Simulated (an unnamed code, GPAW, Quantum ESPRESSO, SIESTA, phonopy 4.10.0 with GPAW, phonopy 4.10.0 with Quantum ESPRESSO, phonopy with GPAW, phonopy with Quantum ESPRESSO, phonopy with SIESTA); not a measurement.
## FeO (Wuestite): zone-centre modes from displaced atoms

Aim: the zone-centre modes of FeO (Wuestite) from the forces on displaced atoms, in more than one program.

Main program and level: Quantum ESPRESSO 7.5; DFT PBE, scalar-relativistic, plane waves, JTH PAW pseudopotentials, collinear spin (first level).

This is a report of a sequence of runs, with most program output left out.

The database entry behind the starting cell differs from later determinations by our own check (inexact against later determinations), so it need not match the best structure at ambient conditions.

**1. Starting point**

It takes space group Fm-3m (No. 225, cubic). Conventional cell: a = 4.311 Å, b = 4.311 Å, c = 4.311 Å, α = 90.00°, β = 90.00°, γ = 90.00°. Nearest to Fe lie 6 O at 2.16 Å. Nearest to O lie 6 Fe at 2.16 Å. Farther neighbours and most contacts between anions are not listed.

**2. A probe with smearing**

A cheap run with smearing and empty bands tells whether the crystal has a gap and keeps its moments, which sets the smearing width and the k meshes later on.

This step: DFT PBE, scalar-relativistic, plane waves, PAW; PAW set soft_1 (unnamed code).

The input, input.yaml:

```yaml
crystal:
  lattice:
    - [0.0, 2.1554, 2.1554]
    - [2.1554, 0.0, 2.1554]
    - [2.1554, 2.1554, 0.0]
  atoms:
    - { symbol: Fe, position: [0.0, 0.0, 0.0], spin: 4.0 }
    - { symbol: O, position: [0.5, 0.5, 0.5], spin: 1.0 }
kpoints:
  mp_grid: { grid: [8, 8, 8] }
hamiltonian:
  xc: pbe
  pseudopotentials: { kind: paw, paw: { folder: soft_1 } }
scf:
  occupations: { method: gaussian, width: 0.1 }
output:
  forces: true
  stress: true
  eigenvalues: true
  populations: true
magnetization:
  spin_polarized: true
```

Run with:

```console
dft run input.yaml --threads 4 --pin off --max-ram 9216MiB --backend cpu --events-out ev --progress --plain --runs-dir out
```

Wall time 1.3 s (4 threads of Arm Neoverse V2, shared host); peak memory 0.28 GiB.

Numbers from this step:

```
site moments      : 3.448, 0.3208 μB
pressure          : -0.05840 GPa
volume per atom   : 10.01 Å³
gap on the k-mesh : 0 eV
```

No gap opens on this mesh, so smearing is kept; the start stands at -0.058 GPa.

**3. The level's own cell, Quantum ESPRESSO PBE**

A level has its own equilibrium cell, which is sought here; levels that aren't relaxed below take the first one's cell. Plane waves with collinear spin potentials: the basis doesn't move with the atoms and converges with the cutoff.

This step: DFT PBE, scalar-relativistic, plane waves, JTH PAW pseudopotentials, collinear spin (Quantum ESPRESSO 7.5).

The input, relax.py:

```python
import os
import numpy as np
from ase.io import read, write
from ase.calculators.espresso import Espresso, EspressoProfile
from ase.constraints import FixSymmetry
from ase.optimize import BFGS
from ase.filters import FrechetCellFilter

moments = [4.17, 0.38]
def calculator(label):
    return Espresso(profile=EspressoProfile(command='mpirun -n 4 pw.x -nk 4', pseudo_dir=os.path.abspath('pseudo')), directory=label,
                    pseudopotentials={'Fe': 'Fe.upf', 'O': 'O.upf'}, kpts=(16, 16, 16),
                    input_data=dict(ecutwfc=68.0, ecutrho=340.0, occupations='smearing', smearing='fd', degauss=0.00735, conv_thr=1e-10,
                                    mixing_beta=0.4, electron_maxstep=200, tprnfor=True, tstress=True))

atoms = read('POSCAR')
atoms.set_initial_magnetic_moments(moments)
atoms.set_constraint(FixSymmetry(atoms, symprec=1e-3))
atoms.calc = calculator('relax')
opt = BFGS(FrechetCellFilter(atoms), trajectory='relax.traj')
if not opt.run(fmax=0.002, steps=80):
    raise RuntimeError('relaxation not converged')
print('cell', atoms.cell.cellpar().round(4), 'volume per atom', round(atoms.get_volume() / len(atoms), 4))
```

The input, POSCAR:

```
Fe O 
 1.0000000000000000
     0.0000000000000000    2.1554000000000002    2.1554000000000002
     2.1554000000000002    0.0000000000000000    2.1554000000000002
     2.1554000000000002    2.1554000000000002    0.0000000000000000
 Fe  O  
   1   1
Direct
  0.0000000000000000  0.0000000000000000 -0.0000000000000000
  0.5000000000000000  0.5000000000000000  0.5000000000000000
```

Run with:

```console
python relax.py
```

Hardware: 4 MPI ranks.

Little changed from the start: no atom moved by 0.005 Å and no cell edge by 0.1 %.

Worked out from the results:

| Quantity | Value |
| --- | --- |
| volume per atom | 10.03 Å³ |
| site moments | 3.452, 0.318 μB |

The cutoff is raised for this step, since the stress converges more slowly than the forces and a low one would shrink the cell.

**4. Displaced cells, Quantum ESPRESSO PBE (own cell)**

At the zone centre all cells move alike, so single atoms of the unit cell are moved, by 0.02 Å along the few directions that symmetry leaves unlike.

The input, forces.py:

```python
import os
import numpy as np
from ase.io import read, write
from ase.calculators.espresso import Espresso, EspressoProfile
from glob import glob

moments = [4.17, 0.38]
def calculator(label):
    return Espresso(profile=EspressoProfile(command='mpirun -n 4 pw.x -nk 4', pseudo_dir=os.path.abspath('pseudo')), directory=label,
                    pseudopotentials={'Fe': 'Fe.upf', 'O': 'O.upf'}, kpts=(16, 16, 16),
                    input_data=dict(ecutwfc=50.0, ecutrho=250.0, occupations='smearing', smearing='fd', degauss=0.00735, conv_thr=1e-10,
                                    mixing_beta=0.4, electron_maxstep=200, tprnfor=True, tstress=False))

forces = []
for name in sorted(glob('POSCAR-*')):
    atoms = read(name, format='vasp')
    atoms.set_initial_magnetic_moments(np.repeat(moments, 1))
    atoms.calc = calculator(name.replace('POSCAR', 'disp'))
    forces.append(atoms.get_forces())
    print(name, 'energy', round(atoms.get_potential_energy(), 6), 'eV  largest force', round(float(abs(forces[-1]).max()), 5), 'eV/A', flush=True)
np.save('forces.npy', np.array(forces))
```

The input, POSCAR:

```
Fe O 
 1.0000000000000000
     0.0000000000000000    2.1566892999999991    2.1566892999999991
     2.1566892999999991    0.0000000000000000    2.1566892999999991
     2.1566892999999996    2.1566892999999996    0.0000000000000000
 Fe  O  
   1   1
Direct
  0.0000000000000000  0.0000000000000000 -0.0000000000000000
  0.5000000000000000  0.5000000000000000  0.4999999999999999
```

The input, displace.py:

```python
import phonopy
from phonopy.interface.calculator import read_crystal_structure, write_supercells_with_displacements

cell, info = read_crystal_structure('POSCAR', interface_mode='vasp')
cell.magnetic_moments = [4.17, 0.38]
ph = phonopy.Phonopy(cell, supercell_matrix=[1, 1, 1], primitive_matrix='P')
ph.generate_displacements(distance=0.02)
write_supercells_with_displacements('vasp', ph.supercell, ph.supercells_with_displacements)
ph.save('phonopy_disp.yaml')
print(len(ph.supercells_with_displacements), 'displaced supercells of', len(ph.supercell), 'atoms')
```

Run with:

```console
python displace.py
python forces.py
```

The largest force component is 0.048 eV/Å. The forces are taken at 50 Ry, well under the cutoff of the relaxation, so they carry a larger basis error.

**5. From forces to phonons, Quantum ESPRESSO PBE (own cell)**

Forces over shifts give the constants, symmetry fills in the rest, and the drift of the forces is removed so that the acoustic modes vanish at Γ.

The input, phonons.py:

```python
import numpy as np
import phonopy

ph = phonopy.load('phonopy_disp.yaml', produce_fc=False, is_nac=False)
f = np.load('forces.npy')
ph.forces = f - f.mean(axis=1, keepdims=True)
ph.produce_force_constants()
ph.symmetrize_force_constants()
ph.run_qpoints([[0, 0, 0]])
print('THz', np.round(ph.qpoints.frequencies[0], 3))
ph.set_irreps([0, 0, 0], degeneracy_tolerance=0.05)
ph.show_irreps()
```

Run with:

```console
python phonons.py
```

Worked out from the results:

* highest optical zone-centre mode (no LO-TO term): 270.5 cm⁻¹
* lowest optical zone-centre mode: 270.5 cm⁻¹

No LO-TO term; unit eigenvectors of the mass-weighted matrix. The modes at Γ (shares of kinetic energy by element, %):

```
mode  frequency (cm⁻¹)  Fe %  O %
   1               0.0    78   22
   2               0.0    78   22
   3               0.0    78   22
   4             270.5    22   78
   5             270.5    22   78
   6             270.5    22   78
```

Displacements in mode 5 (270.5 cm⁻¹), the largest set to 1:
```
Fe1  0.00  0.00 -0.29
O2   0.00  0.00  1.00
```

The lowest optical mode at Γ lies at 271 cm⁻¹.

**6. The level's own cell, GPAW PBE**

A level has its own equilibrium cell, which is sought here; levels that aren't relaxed below take the first one's cell. Plane waves don't move with the atoms and converge with the cutoff; the PAW setups add fixed atomic parts.

This step: DFT PBE, scalar-relativistic, plane waves, GPAW PAW setups, collinear spin (GPAW 26.7.0).

The input, relax.py:

```python
import os
import numpy as np
from ase.io import read, write
from gpaw import GPAW, PW, FermiDirac
from ase.constraints import FixSymmetry
from ase.optimize import BFGS
from ase.filters import FrechetCellFilter

moments = [4.17, 0.38]
def calculator(label):
    return GPAW(mode=PW(850), xc='PBE', kpts={'size': (16, 16, 16), 'gamma': True}, occupations=FermiDirac(0.1),
                convergence={'forces': 1e-4, 'density': 1e-7}, maxiter=200, txt=label + '.txt')

atoms = read('POSCAR')
atoms.set_initial_magnetic_moments(moments)
atoms.set_constraint(FixSymmetry(atoms, symprec=1e-3))
atoms.calc = calculator('relax')
opt = BFGS(FrechetCellFilter(atoms), trajectory='relax.traj')
if not opt.run(fmax=0.002, steps=80):
    raise RuntimeError('relaxation not converged')
print('cell', atoms.cell.cellpar().round(4), 'volume per atom', round(atoms.get_volume() / len(atoms), 4))
```

POSCAR is that of step 4.

Run with:

```console
mpirun -n 4 gpaw python relax.py
```

Hardware: 4 MPI ranks.

The steps of the relaxation:

```
step  energy less that of the first step (eV)  volume (Å³)
   1                                   0.0000        20.06
   2                                  -0.0002        20.09
   3                                  -0.0005        20.16
```

| conventional cell, symmetrised | before | after | change |
| --- | --- | --- | --- |
| a (Å) | 4.313 | 4.320 | +0.2 % |
| b (Å) | 4.313 | 4.320 | +0.2 % |
| c (Å) | 4.313 | 4.320 | +0.2 % |
| volume (Å³/atom) | 10.03 | 10.08 | +0.5 % |

Final coordinates:

```
Fe O
1.0
     0.00000    2.16021    2.16021
     2.16021    0.00000    2.16021
     2.16021    2.16021    0.00000
Fe O
1 1
Direct
  0.00000 0.00000 0.00000
  0.50000 0.50000 0.50000
```

Worked out from the results:

| Item | Value |
| --- | --- |
| volume per atom | 10.08 Å³ |
| site moments | 3.543, 0.234 μB |

Its volume is 0.5 % above that of the first level. The cutoff is raised for this step, since the stress converges more slowly than the forces and a low one would shrink the cell.

**7. Displaced cells, GPAW PBE (own cell)**

The input, forces.py:

```python
import os
import numpy as np
from ase.io import read, write
from gpaw import GPAW, PW, FermiDirac
from glob import glob
from ase.parallel import parprint, world

moments = [4.17, 0.38]
def calculator(label):
    return GPAW(mode=PW(650), xc='PBE', kpts={'size': (16, 16, 16), 'gamma': True}, occupations=FermiDirac(0.1),
                convergence={'forces': 1e-4, 'density': 1e-7}, maxiter=200, txt=label + '.txt')

forces = []
for name in sorted(glob('POSCAR-*')):
    atoms = read(name, format='vasp')
    atoms.set_initial_magnetic_moments(np.repeat(moments, 1))
    atoms.calc = calculator(name.replace('POSCAR', 'disp'))
    forces.append(atoms.get_forces())
    parprint(name, 'energy', round(atoms.get_potential_energy(), 6), 'eV  largest force', round(float(abs(forces[-1]).max()), 5), 'eV/A', flush=True)
if world.rank == 0:
    np.save('forces.npy', np.array(forces))
```

The input, POSCAR:

```
Fe O 
 1.0000000000000000
     0.0000000000000000    2.1602069999999998    2.1602069999999984
     2.1602069999999989    0.0000000000000000    2.1602069999999989
     2.1602069999999989    2.1602069999999998    0.0000000000000000
 Fe  O  
   1   1
Direct
  0.0000000000000000  0.0000000000000000 -0.0000000000000000
  0.5000000000000000  0.5000000000000000  0.5000000000000000
```

displace.py is that of step 4.

Run with:

```console
python displace.py
mpirun -n 4 gpaw python forces.py
```

Numbers from this step:

```yaml
net_force_left_over_by_displaced_cell: 0, 1.30e-4 eV/Å
```

The largest force component is 0.044 eV/Å. The forces are taken at 650 eV, well under the cutoff of the relaxation, so they carry a larger basis error.

**8. Force constants by phonopy, GPAW PBE (own cell)**

phonons.py is that of step 5.

Run with:

```console
python phonons.py
```

Numbers from this step:

```
highest optical zone-centre mode (no LO-TO term) : 261.6 cm⁻¹
lowest optical zone-centre mode                  : 261.6 cm⁻¹
```

No LO-TO term; unit eigenvectors of the mass-weighted matrix. Modes at Γ, with each element's share of the kinetic energy:

```
mode  frequency (cm⁻¹)  Fe %  O %
   1               0.0    78   22
   2               0.0    78   22
   3               0.0    78   22
   4             261.6    22   78
   5             261.6    22   78
   6             261.6    22   78
```

The highest optical mode goes from 271 cm⁻¹ in the first level to 262 cm⁻¹, in a cell 0.5 % larger, which alone would push it that way.

**9. The two compared: Quantum ESPRESSO PBE JTH PAW 50 (own cell) and GPAW PBE 650 (own cell)**

Modes are matched by rank at each shared wavevector, so modes of unlike symmetry can be paired where their order differs.

Worked out from the results:

* root-mean-square difference: 8.92 cm⁻¹
* largest difference: 8.92 cm⁻¹

Mode numbers are those of the first run; the acoustic modes at Γ are left out. Frequencies side by side, by row:

| q (reciprocal lattice) | mode | Quantum ESPRESSO PBE JTH PAW 50 (own cell) (cm⁻¹) | GPAW PBE 650 (own cell) (cm⁻¹) |
| --- | --- | --- | --- |
| 0 0 0 | 4 | 270.5 | 261.6 |
| 0 0 0 | 5 | 270.5 | 261.6 |
| 0 0 0 | 6 | 270.5 | 261.6 |

The largest difference on the solved modes is 8.9 cm⁻¹, 3.3 % of the first level's highest frequency, between 271 and 262 cm⁻¹ as paired by rank.

**10. Relaxing the cell, SIESTA PBE DZP**

A level has its own equilibrium cell, which is sought here; levels that aren't relaxed below take the first one's cell. Strictly confined atomic orbitals (DZP) keep the basis small; forces then carry an error of the basis and a ripple from the real-space grid.

This step: DFT PBE, numerical atomic orbitals (DZP), PseudoDojo norm-conserving pseudopotentials converted to PSML, collinear spin (SIESTA 5.4.2).

The input, relax.py:

```python
import os
import numpy as np
from ase.io import read, write
from ase.units import Rydberg
from ase.calculators.siesta import Siesta
from ase.calculators.siesta.parameters import Species
from ase.constraints import FixSymmetry
from ase.optimize import BFGS
from ase.filters import FrechetCellFilter

moments = [4.17, 0.38]
def calculator(label):
    return Siesta(label='siesta', directory=label, command='mpirun -n 4 siesta < PREFIX.fdf > PREFIX.out', xc='PBE', basis_set='DZP',
                  energy_shift=0.005 * Rydberg, mesh_cutoff=800 * Rydberg, spin='collinear', pseudo_path=os.path.abspath('pseudo'), symlink_pseudos=True,
                  species=[Species(symbol=e, basis_set='DZP', pseudopotential=e + '.psml') for e in ['Fe', 'O']],
                  fdf_arguments={'kgrid.MonkhorstPack': ['16 0 0 0.0', '0 16 0 0.0', '0 0 16 0.0'], 'SCF.DM.Tolerance': 1e-6, 'MaxSCFIterations': 200, 'SCF.MustConverge': True,
                                 'ElectronicTemperature': '0.1 eV', 'SCF.Mixer.Weight': 0.2, 'SCF.Mixer.History': 8, 'Diag.ParallelOverK': True,
                                 'Grid.CellSampling': ['0.5 0.5 0.0', '0.5 0.0 0.5', '0.0 0.5 0.5']})

atoms = read('POSCAR')
atoms.set_initial_magnetic_moments(moments)
atoms.set_constraint(FixSymmetry(atoms, symprec=1e-3))
atoms.calc = calculator('relax')
opt = BFGS(FrechetCellFilter(atoms), trajectory='relax.traj')
if not opt.run(fmax=0.002, steps=80):
    raise RuntimeError('relaxation not converged')
print('cell', atoms.cell.cellpar().round(4), 'volume per atom', round(atoms.get_volume() / len(atoms), 4))
```

The input, POSCAR:

```
Fe O 
 1.0000000000000000
     0.0000000000000000    2.1566892999999991    2.1566892999999991
     2.1566892999999991    0.0000000000000000    2.1566892999999991
     2.1566892999999996    2.1566892999999996    0.0000000000000000
 Fe  O  
   1   1
Direct
  0.0000000000000000  0.0000000000000000 -0.0000000000000000
  0.5000000000000000  0.5000000000000000  0.4999999999999999
```

Run with:

```console
python relax.py
```

No atom moved by 0.005 Å in the relaxation.

Numbers from this step:

| Item | Value |
| --- | --- |
| volume per atom | 10.05 Å³ |

Its volume is 0.2 % above that of the first level.

(Continued in part 2 of 2.)

[Host names and launcher messages were left out of these logs when they were recorded.]

[Logs are printed without paths, hosts, clocks, repeated set-up lines and the standing remarks that a program may print on its own settings, such as how far it seeks lower states.]

[Hosts, paths, dates, database ids (printed as entryN), source tags and the programs' standing remarks are cut or masked in the printed files.]
